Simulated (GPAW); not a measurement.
The F K edge of atom 3 in Ca2NF (R-3m), with 6 Ca at 2.63 Å (octahedral, site symmetry -3m), was computed in 2 ways: full core hole (charged cell) and no core hole. Program and functional: GPAW, LDA, Gaussian full width 0.9 eV up to 4 eV, rising linearly to 3.5 eV at 25 eV; cells of 4 and 16 atoms (the run without a hole in the smaller).

Each run is counted from its own lowest empty level or Fermi level and scaled to a mean of 1 over its first 20 eV.

```
E (eV)  run 1  run 2
  -2.0   0.00   0.00
  -1.4   0.00   0.00
  -0.8   0.00   0.00
  -0.2   0.01   0.01
   0.4   0.11   0.07
   1.0   0.59   0.48
   1.6   1.16   1.92
   2.2   1.59   2.24
   2.8   2.29   2.27
   3.4   2.17   2.03
   4.0   1.80   1.35
   4.6   1.61   0.85
   5.2   1.38   0.88
   5.8   1.48   1.08
   6.4   1.46   1.08
   7.0   1.40   0.94
   7.6   1.37   0.81
   8.2   1.24   0.79
   8.8   0.98   0.71
   9.4   0.69   0.54
  10.0   0.51   0.41
  10.6   0.42   0.34
  11.2   0.39   0.34
  11.8   0.48   0.42
  12.4   0.62   0.56
  13.0   0.66   0.66
  13.6   0.57   0.64
  14.2   0.45   0.56
  14.8   0.40   0.52
  15.4   0.42   0.58
  16.0   0.48   0.73
  16.6   0.57   0.92
  17.2   0.69   1.16
  17.8   0.87   1.43
  18.4   1.12   1.72
  19.0   1.39   1.94
  19.6   1.65   2.03
  20.2   1.84   1.96
  20.8   1.90   1.77
  21.4   1.83   1.50
  22.0   1.63   1.21
  22.6   1.36   0.95
  23.2   1.08   0.74
  23.8   0.84   0.59
  24.4   0.66   0.49
  25.0   0.55   0.45
  25.6   0.50   0.45
  26.2   0.52   0.50
  26.8   0.59   0.57
  27.4   0.67   0.66
  28.0   0.75   0.74
  28.6   0.81   0.79
```

**Question.** Which run is which?

Run 1: no core hole (area from −2 to 6 eV 8.4, main maxima 3.0 eV (2.44), 6.0 eV (1.49), 12.9 eV (0.66) and 20.8 eV (1.90)). Run 2: full core hole (charged cell) (area from −2 to 6 eV 7.8, main maxima 2.0 eV (2.33), 3.0 eV (2.31), 6.1 eV (1.11) and 19.6 eV (2.03)). With each curve scaled to its own mean, the area from −2 to 6 eV with the hole is 7.8 against 8.4, and the centre of weight from −1 to 20 eV moves by +1.0 eV (first and strongest maxima below 20 eV: 3.0 eV (2.44), 6.0 eV (1.49) and 12.9 eV (0.66) without the hole, 2.0 eV (2.33), 3.0 eV (2.31) and 19.6 eV (2.03) with it); the shape changes all the same, by 30 % r.m.s.

Measured cost of the runs behind these results (GPAW, LDA, Ca2NF, cutoff 500 eV), all on 4 MPI ranks of Arm Neoverse V2, shared host:

| run | atoms | k-mesh | spectrum's k-mesh | empty bands | core hole | wall time |
| --- | --- | --- | --- | --- | --- | --- |
| SCF | 4 | 8×8×8 | – | – | – | 36 s |
| core-level spectrum | 4 | 8×8×8 | 7×7×7 | 41 | – | 73 s |
| core-level spectrum | 16 | 3×3×3 | 4×4×4 | 153 | FCH | 4.8 min |

[Banner, clock and machine lines of the logs are left out without a mark of their own.]

[Logs are printed without paths, hosts, clocks, repeated set-up lines and the standing remarks that a program may print on its own settings, such as how far it seeks lower states.]

[Hosts, paths, dates, database ids (printed as entryN), source tags and the programs' standing remarks are cut or masked in the printed files.]

[Lists of maxima count a maximum above −3 eV only where it reaches 4 % of the highest in the window and stands out from its surroundings by 2 % of it (1.5 % where it reaches 55 %); shoulders and weaker maxima are passed over, and of the rest the first, up to two pre-edge ones and the few strongest are named.]
